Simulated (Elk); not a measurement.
# BaS (Fm-3m): optical spectra by all-electron TDDFT kernels and BSE

Can a cheap TDDFT kernel stand in for the Bethe-Salpeter equation in BaS (Fm-3m)?

Method: PBE with a scissors shift, linear response and BSE, all-electron APW+lo, in Elk 11.2.3 (patched build).

### 1. Starting point

Symmetry: Fm-3m, No. 225, cubic system. Conventional cell: a = 6.388 Å, b = 6.388 Å, c = 6.388 Å, α = 90.00°, β = 90.00°, γ = 90.00°. Nearest to Ba lie 6 S at 3.19 Å. Nearest to S lie 6 Ba at 3.19 Å. Farther neighbours and most contacts between anions are not listed.

Coordinates:

```cif
data_structure
_symmetry_space_group_name_H-M 'P 1'
_symmetry_Int_Tables_number 1
_cell_length_a 4.5166
_cell_length_b 4.5166
_cell_length_c 4.5166
_cell_angle_alpha 60.000
_cell_angle_beta 60.000
_cell_angle_gamma 60.000
_cell_volume 65.15
loop_
_atom_site_label
_atom_site_type_symbol
_atom_site_fract_x
_atom_site_fract_y
_atom_site_fract_z
_atom_site_occupancy
Ba1 Ba 0.00000 0.00000 0.00000 1
S2 S 0.50000 0.50000 0.50000 1
```

The cell and positions come from the Crystallography Open Database and are kept as given unless a step says otherwise. Spin-orbit coupling is left out unless a step names it.

### 2. Ground state

Contents of elk.in:

```
tasks
  0

xctype
  20

rgkmax
  8.5

gmaxvr
  18.0

lmaxapw
  10

lmaxo
  8

nxlo
  2

lorbcnd
  .true.

autolinengy
  .true.

tshift
  .false.

ngridk
  6 6 6

swidth
  0.0005

maxscl
  80

sppath
  './'

avec
  0.0000000000 6.0353128105 6.0353128105
  6.0353128105 0.0000000000 6.0353128105
  6.0353128105 6.0353128105 0.0000000000

atoms
  2
  'Ba.in'
  1
  0.0000000000 0.0000000000 0.0000000000
  'S.in'
  1
  0.5000000000 0.5000000000 0.5000000000
```

Started as:

```
$ OMP_NUM_THREADS=16 elk > log
```

Numbers of over 12 decimals in the logs are rounded to 6 here.

The log of the run:

```text
┌─────────────────────────┐
│ Elk code version 11.2.3 │
└─────────────────────────┘

All units are atomic (Hartree, Bohr, etc.)

┌─────────────────────────────────────────────────┐
│ Ground-state run starting from atomic densities │
└─────────────────────────────────────────────────┘

Lattice vectors :
   0.000000000       6.035312810       6.035312810
   6.035312810       0.000000000       6.035312810
   6.035312810       6.035312810       0.000000000

Reciprocal lattice vectors :
 -0.5205351822      0.5205351822      0.5205351822
  0.5205351822     -0.5205351822      0.5205351822
  0.5205351822      0.5205351822     -0.5205351822

Unit cell volume      :    439.6725469
Brillouin zone volume :   0.5641703472

Muffin-tin inner radius fraction :   0.1000000000E-01

Nuclei treated as point charges

Species : 1 (Ba)
 parameters loaded from : Ba.in
 name : barium
 nuclear charge    :   -56.00000000
 electronic charge :    56.00000000
 atomic mass :    250331.8071
 muffin-tin radius :    2.800000000
 number of radial points in muffin-tin :   1393
 inner part over the whole radius :   0.9950032293E-02
 number on inner part of muffin-tin    :    996
 approximate nuclear radius :   0.9171481901E-04
 number of mesh points to nuclear radius :    504
 atomic positions (lattice), magnetic fields (Cartesian) :
  1 :   0.00000000  0.00000000  0.00000000    0.00000000  0.00000000  0.00000000

Species : 2 (S)
 parameters loaded from : S.in
 name : sulphur
 nuclear charge    :   -16.00000000
 electronic charge :    16.00000000
 atomic mass :    58450.91931
 muffin-tin radius :    2.200000000
 number of radial points in muffin-tin :    793
 inner part over the whole radius :   0.9890556315E-02
 number on inner part of muffin-tin    :    554
 approximate nuclear radius :   0.6195814986E-04
 number of mesh points to nuclear radius :    251
 atomic positions (lattice), magnetic fields (Cartesian) :
  1 :   0.50000000  0.50000000  0.50000000    0.00000000  0.00000000  0.00000000

Total number of atoms per unit cell :    2
Total muffin-tin volume :    136.5545607
 ratio of muffin-tin to unit cell volume :   0.3105824133

Spin treatment :
 spin-unpolarised

Number of Bravais lattice symmetries :   48
Number of crystal symmetries         :   48
Crystal has inversion symmetry
Real symmetric eigensolver will be used

k-point grid :      6     6     6
k-point offset :    0.000000000       0.000000000       0.000000000
k-point set is reduced with full crystal symmetry group
Total number of k-points :       16

Muffin-tin radius times maximum |G+k| :    8.500000000
 using average radius
Maximum |G+k| for APW functions       :    3.400000000
Maximum (1/2)|G+k|²                   :    5.780000000
Maximum |G| for potential and density :    18.00000000
Constant for pseudocharge density :   13
 order of it for each species :   20  20
[...]
│ Loop number : 1 │
└─────────────────┘

Energies :
 Fermi                       :    -0.91382054290797E-03
 sum of occupied eigenvalues :     -5242.3045820119
 electron kinetic            :      9089.4785320379
 core electron kinetic       :      8811.5186352474
 Coulomb                     :     -17404.667521332
 Coulomb potential           :     -14031.512051476
 nuclear-nuclear             :     -725.09304963374
 electron-nuclear            :     -19337.230260266
 Hartree                     :      2657.6557885678
 Madelung                    :     -10388.911495594
 xc potential                :     -300.27106257397
 exchange                    :     -220.49228904880
 correlation                 :     -3.674295
 electron entropic           :    -0.10565601448627E-11
 total energy                :     -8539.3555731725

Difference between fixed linearisation and Fermi energies (dlefe) :  -0.2142953416

Density of states at Fermi energy :   0.1998979494E-06
 (states/Hartree/unit cell)

Estimated indirect band gap :   0.1155998227
 from k-point 1 to k-point 13
Estimated direct band gap   :   0.1169585708
 at k-point 13

Charges :
 core                        :    46.00000000
 valence                     :    26.00000000
 interstitial                :    3.632094707
 muffin-tins (core leakage)
  species : 1 (Ba)
   atom 1                    :    53.55936976     (  0.5099484028E-05)
  species : 2 (S)
   atom 1                    :    14.80853554     (  0.6894895243E-04)
 total in muffin-tins        :    68.36790529
 total calculated charge     :    71.99988573
 total charge                :    72.00000000
 error                       :   0.1142675022E-03

[... loops left out ...]

┌──────────────────┐
│ Loop number : 16 │
└──────────────────┘

Energies :
 Fermi                       :     0.168365
 sum of occupied eigenvalues :     -5232.8359046026
 electron kinetic            :      9089.2427993786
 core electron kinetic       :      8811.0148036290
 Coulomb                     :     -17403.889081744
 Coulomb potential           :     -14029.809032360
 nuclear-nuclear             :     -725.09304963374
 electron-nuclear            :     -19337.070869125
 Hartree                     :      2658.2748370145
 Madelung                    :     -10388.984565564
 xc potential                :     -292.26967162089
 exchange                    :     -220.40090238071
 correlation                 :     -3.677058
 electron entropic           :    -0.10231695849334E-11
 total energy                :     -8538.7242422685

Difference between fixed linearisation and Fermi energies (dlefe) :  -0.1974130175

Density of states at Fermi energy :   0.1998886853E-06
 (states/Hartree/unit cell)

Estimated indirect band gap :   0.8117503853E-01
 from k-point 1 to k-point 13
Estimated direct band gap   :   0.8503297934E-01
 at k-point 13

Charges :
 core                        :    46.00000000
 valence                     :    26.00000000
 interstitial                :    3.780122050
 muffin-tins (core leakage)
  species : 1 (Ba)
   atom 1                    :    53.68431191     (  0.5057001950E-05)
  species : 2 (S)
   atom 1                    :    14.53556604     (  0.7019514949E-04)
 total in muffin-tins        :    68.21987795
 total calculated charge     :    71.99988933
 total charge                :    72.00000000
 error                       :   0.1106719565E-03

┌──────────────────────────────┐
│ Self-consistent loop stopped │
└──────────────────────────────┘

Wrote STATE.OUT
```

Run time: 10 s. Hardware: 16 threads of Arm Neoverse V1, shared host; peak memory 0.37 GiB.

Gap 2.21 eV, least direct gap 2.31 eV on this mesh.

### 3. TB09 potential

The TB09 potential is fitted to give wider gaps than a GGA at the cost of a density functional; the difference of the two least direct gaps sets the scissors shift.

elk.in, as its differences from that of step 2:

```diff
@@ -4,3 +4,3 @@
 xctype
-  20
+  100 208 12
 
@@ -18,9 +18,3 @@
 
-nxlo
-  2
-
 lorbcnd
-  .true.
-
-autolinengy
   .true.
@@ -37,3 +31,12 @@
 maxscl
-  80
+  35
+
+mixtype
+  3
+
+epspot
+  1.e-5
+
+epsengy
+  1.0
```

Started as:

```
$ OMP_NUM_THREADS=16 elk > log
```

The log of the run:

```text
┌─────────────────────────┐
│ Elk code version 11.2.3 │
└─────────────────────────┘

All units are atomic (Hartree, Bohr, etc.)

┌─────────────────────────────────────────────────┐
│ Ground-state run starting from atomic densities │
└─────────────────────────────────────────────────┘

Lattice vectors :
   0.000000000       6.035312810       6.035312810
   6.035312810       0.000000000       6.035312810
   6.035312810       6.035312810       0.000000000

Reciprocal lattice vectors :
 -0.5205351822      0.5205351822      0.5205351822
[...]
valence                     :    26.00000000
 interstitial                :    3.665684097
 muffin-tins (core leakage)
  species : 1 (Ba)
   atom 1                    :    53.70177254     (  0.4660969545E-05)
  species : 2 (S)
   atom 1                    :    14.63254337     (  0.6447612230E-04)
 total in muffin-tins        :    68.33431590
 total calculated charge     :    71.99988628
 total charge                :    72.00000000
 error                       :   0.1137169843E-03

Tran-Blaha '09 constant c :    1.261101229

┌──────────────────────────────┐
│ Self-consistent loop stopped │
└──────────────────────────────┘

Wrote STATE.OUT
[key lines of the parts left out:]
total energy                :     -8314.3948639221
```

It took 38 s on 16 threads; peak memory 0.5 GiB.

Gap 3.24 eV, least direct gap 3.31 eV on this mesh. The potential's own target was not met, but the gap had settled. The shift taken is 1.000 eV.

### 4. Shifted mesh for spectra

Spectra converge faster on a mesh shifted off the symmetry points, so the states are solved again there.

elk.in, as its differences from that of step 3:

```diff
@@ -4,3 +4,3 @@
 xctype
-  100 208 12
+  20
 
@@ -18,3 +18,9 @@
 
+nxlo
+  2
+
 lorbcnd
+  .true.
+
+autolinengy
   .true.
@@ -24,4 +30,7 @@
 
+spinorb
+  .true.
+
 ngridk
-  6 6 6
+  4 4 4
 
@@ -31,12 +40,9 @@
 maxscl
-  35
+  80
 
-mixtype
-  3
+vkloff
+  0.05 0.15 0.25
 
-epspot
-  1.e-5
-
-epsengy
-  1.0
+nempty
+  10
```

Started as:

```
$ OMP_NUM_THREADS=16 elk > log
```

The log of the run:

```text
┌─────────────────────────┐
│ Elk code version 11.2.3 │
└─────────────────────────┘

All units are atomic (Hartree, Bohr, etc.)

┌─────────────────────────────────────────────────┐
│ Ground-state run starting from atomic densities │
└─────────────────────────────────────────────────┘

Lattice vectors :
   0.000000000       6.035312810       6.035312810
   6.035312810       0.000000000       6.035312810
   6.035312810       6.035312810       0.000000000

Reciprocal lattice vectors :
 -0.5205351822      0.5205351822      0.5205351822
[...]
error                       :   0.1002504508E-03

Moments :
 interstitial                :  -0.6949706476E-26  0.3701563952E-25  0.3520288214E-25
 muffin-tins
  species : 1 (Ba)
   atom 1                    :  -0.7382927635E-25  0.1133487493E-24 -0.2996700380E-25
  species : 2 (S)
   atom 1                    :  -0.1379818626E-25  0.3491417831E-25  0.2315599097E-26
 total in muffin-tins        :  -0.8762746261E-25  0.1482629277E-24 -0.2765140470E-25
 total moment                :  -0.9457716908E-25  0.1852785672E-24  0.7551477431E-26

┌──────────────────────────────┐
│ Self-consistent loop stopped │
└──────────────────────────────┘

Wrote STATE.OUT
[key lines of the parts left out:]
total energy                :     -8538.7269281817
```

It took 50 s on 16 threads; peak memory 0.89 GiB.

Gap 2.22 eV, least direct gap 2.28 eV on this mesh.

### 5. Independent particles

The simplest spectrum: a sum over transitions, no local fields.

elk.in, as its differences from that of step 4:

```diff
@@ -1,3 +1,4 @@
 tasks
-  0
+  120
+  121
 
@@ -36,8 +37,2 @@
 
-swidth
-  0.0005
-
-maxscl
-  80
-
 vkloff
@@ -47,2 +42,20 @@
   10
+
+swidth
+  0.00551
+
+scissor
+  0.03673
+
+gmaxrf
+  2.5
+
+wplot
+  246 100 0
+  0.0 0.4525
+
+optcomp
+  1 1
+  2 2
+  3 3
```

Started as:

```
$ OMP_NUM_THREADS=16 elk > log
```

The log of the run:

```text
┌─────────────────────────────────┐
│ Elk code version 11.2.3 started │
└─────────────────────────────────┘

Info(readinput): the functional depends on the density's gradient
 muffin-tin radial points multiplied by    2.00000
 (not where nrmtscf is given)

┌────────────────────┐
│ Current task : 120 │
└────────────────────┘

Warning(chksvso): spin-orbit splittings by the second variation are low [figures from our tests cut]: local-orbitals by j (lorbdm 7 and 8, zora) mend levels alone

Warning(init1): few empty states an atom for a second variation :    10.00000000
[...]
Warning(chksvso): spin-orbit splittings by the second variation are low [figures from our tests cut]: local-orbitals by j (lorbdm 7 and 8, zora) mend levels alone

Warning(init1): few empty states an atom for a second variation :    10.00000000
 they are its basis, with spin, DFT+U, afieldc (12 by default), in Hartree-Fock and RDMFT; 30 and more for pressures
Info(dielectric): 1 of 64 k-points
Info(dielectric): 10 of 64 k-points
[... further progress lines ...]

Info(dielectric):
 dielectric tensor written to EPSILON_ij.OUT
 optical conductivity written to SIGMA_ij.OUT
 for components
  i = 1, j = 1
  i = 2, j = 2
  i = 3, j = 3

┌──────────────────┐
│ Elk code stopped │
└──────────────────┘
```

Elapsed: 4 s, on 16 threads; peak memory 0.48 GiB; 32 s of CPU time.

ε(0) = 4.70, tallest peak 7.72 at 7.51 eV.

### 6. RPA with local fields

Local fields come in through the Hartree kernel.

elk.in, as its differences from that of step 5:

```diff
@@ -1,4 +1,3 @@
 tasks
-  120
-  121
+  320
 
@@ -50,3 +49,3 @@
 gmaxrf
-  2.5
+  1.5
 
@@ -60,2 +59,5 @@
   3 3
+
+fxctype
+  1
```

Started as:

```
$ OMP_NUM_THREADS=16 elk > log
```

The log of the run:

```text
┌─────────────────────────────────┐
│ Elk code version 11.2.3 started │
└─────────────────────────────────┘

Info(readinput): the functional depends on the density's gradient
 muffin-tin radial points multiplied by    2.00000
 (not where nrmtscf is given)

┌────────────────────┐
│ Current task : 320 │
└────────────────────┘

Warning(chksvso): spin-orbit splittings by the second variation are low [figures from our tests cut]: local-orbitals by j (lorbdm 7 and 8, zora) mend levels alone

Warning(init1): few empty states an atom for a second variation :    10.00000000
[...]
Info(tddftlr): 1 of 64 k-points
Info(tddftlr): 10 of 64 k-points
[... further progress lines ...]

Info(tddftlr):
 Dielectric tensor written to EPSILON_TDDFT_ij.OUT
 Inverse written to EPSINV_TDDFT_ij.OUT
 Macroscopic part written to EPSM_TDDFT_ij.OUT
 for components
  i = 1, j = 1
  i = 2, j = 2
  i = 3, j = 3

 Faraday angle parameters Δδ and Δβ written to FARADAY.OUT
 MOKE Kerr angle written to KERR_TDDFT.OUT
 Magnetic linear dichroism (MLD) spectrum written to MLD.OUT

 Note that the q-vector is zero and therefore the head of the
 tensor is a 3 × 3 matrix and the wings are 3 × ngrf matrices

┌──────────────────┐
│ Elk code stopped │
└──────────────────┘
```

Run time: 9.3 s. Hardware: 16 threads; peak memory 0.71 GiB.

ε(0) = 4.07, tallest peak 6.93 at 7.51 eV.

### 7. Bootstrap kernel

The bootstrap kernel is long-ranged and tied to the screening, and can bind an exciton.

elk.in, as its differences from that of step 6:

```diff
@@ -61,3 +61,3 @@
 fxctype
-  1
+  210
```

Started as:

```
$ OMP_NUM_THREADS=16 elk > log
```

The log of the run:

```text
┌─────────────────────────────────┐
│ Elk code version 11.2.3 started │
└─────────────────────────────────┘

Info(readinput): the functional depends on the density's gradient
 muffin-tin radial points multiplied by    2.00000
 (not where nrmtscf is given)

┌────────────────────┐
│ Current task : 320 │
└────────────────────┘

Warning(chksvso): spin-orbit splittings by the second variation are low [figures from our tests cut]: local-orbitals by j (lorbdm 7 and 8, zora) mend levels alone

Warning(init1): few empty states an atom for a second variation :    10.00000000
[...]
Info(tddftlr): done 10 bootstrap iterations
 head of matrix v⁻¹⸍² f_xc v⁻¹⸍² :   0.1731434279
  multiplied by -4π gives α :   -2.175784485

Info(tddftlr):
 Dielectric tensor written to EPSILON_TDDFT_ij.OUT
 Inverse written to EPSINV_TDDFT_ij.OUT
 Macroscopic part written to EPSM_TDDFT_ij.OUT
 for components
  i = 1, j = 1
  i = 2, j = 2
  i = 3, j = 3

 Faraday angle parameters Δδ and Δβ written to FARADAY.OUT
 MOKE Kerr angle written to KERR_TDDFT.OUT
 Magnetic linear dichroism (MLD) spectrum written to MLD.OUT

 Note that the q-vector is zero and therefore the head of the
 tensor is a 3 × 3 matrix and the wings are 3 × ngrf matrices

┌──────────────────┐
│ Elk code stopped │
└──────────────────┘
```

Run time: 9.7 s. Hardware: 16 threads; peak memory 0.72 GiB.

ε(0) = 4.62, tallest peak 7.68 at 6.66 eV.

### 8. Adiabatic LDA kernel

A local kernel lacks the 1/q² term that binds excitons in a solid.

elk.in, as its differences from that of step 7:

```diff
@@ -61,3 +61,3 @@
 fxctype
-  210
+  3
```

Started as:

```
$ OMP_NUM_THREADS=16 elk > log
```

The log of the run:

```text
┌─────────────────────────────────┐
│ Elk code version 11.2.3 started │
└─────────────────────────────────┘

Info(readinput): the functional depends on the density's gradient
 muffin-tin radial points multiplied by    2.00000
 (not where nrmtscf is given)

┌────────────────────┐
│ Current task : 320 │
└────────────────────┘

Warning(chksvso): spin-orbit splittings by the second variation are low [figures from our tests cut]: local-orbitals by j (lorbdm 7 and 8, zora) mend levels alone

Warning(init1): few empty states an atom for a second variation :    10.00000000
[...]
Info(tddftlr): 1 of 64 k-points
Info(tddftlr): 7 of 64 k-points
[... further progress lines ...]

Info(tddftlr):
 Dielectric tensor written to EPSILON_TDDFT_ij.OUT
 Inverse written to EPSINV_TDDFT_ij.OUT
 Macroscopic part written to EPSM_TDDFT_ij.OUT
 for components
  i = 1, j = 1
  i = 2, j = 2
  i = 3, j = 3

 Faraday angle parameters Δδ and Δβ written to FARADAY.OUT
 MOKE Kerr angle written to KERR_TDDFT.OUT
 Magnetic linear dichroism (MLD) spectrum written to MLD.OUT

 Note that the q-vector is zero and therefore the head of the
 tensor is a 3 × 3 matrix and the wings are 3 × ngrf matrices

┌──────────────────┐
│ Elk code stopped │
└──────────────────┘
```

Elapsed: 12 s, on 16 threads; peak memory 0.72 GiB.

ε(0) = 4.21, tallest peak 6.85 at 7.51 eV.

### 9. Inverse dielectric matrix

The static inverse dielectric matrix screens the electron-hole attraction in the next steps.

elk.in, as its differences from that of step 8:

```diff
@@ -1,3 +1,3 @@
 tasks
-  320
+  180
 
@@ -49,3 +49,3 @@
 gmaxrf
-  1.5
+  2.5
 
@@ -59,5 +59,2 @@
   3 3
-
-fxctype
-  3
```

Started as:

```
$ OMP_NUM_THREADS=16 elk > log
```

The log of the run:

```text
┌─────────────────────────────────┐
│ Elk code version 11.2.3 started │
└─────────────────────────────────┘

Info(readinput): the functional depends on the density's gradient
 muffin-tin radial points multiplied by    2.00000
 (not where nrmtscf is given)

┌────────────────────┐
│ Current task : 180 │
└────────────────────┘

Warning(chksvso): spin-orbit splittings by the second variation are low [figures from our tests cut]: local-orbitals by j (lorbdm 7 and 8, zora) mend levels alone

Warning(init1): few empty states an atom for a second variation :    10.00000000
 they are its basis, with spin, DFT+U, afieldc (12 by default), in Hartree-Fock and RDMFT; 30 and more for pressures

Info(epsinv): 1 of 8 q-points
Info(epsinv): 2 of 8 q-points
[... further progress lines ...]

Info(writeepsinv):
 inverse RPA dielectric function, ϵ⁻¹(G,G',q,w), written to EPSINV.OUT

┌──────────────────┐
│ Elk code stopped │
└──────────────────┘
```

Elapsed: 1.8 min, on 16 threads; peak memory 0.72 GiB; 27 min of CPU time.

[end of part 1 of 2]

[Paths, hosts, dates, memory and timing lines, banners, echoed tables and standing remarks are left out of the program output.]

[Logs are printed without paths, hosts, clocks, repeated set-up lines and the standing remarks that a program may print on its own settings, such as how far it seeks lower states.]

[Runs of the session that timed out or met a known fault of the program may be left out.]

[Hosts, paths, dates, database ids (printed as entryN), source tags and the programs' standing remarks are cut or masked in the printed files.]
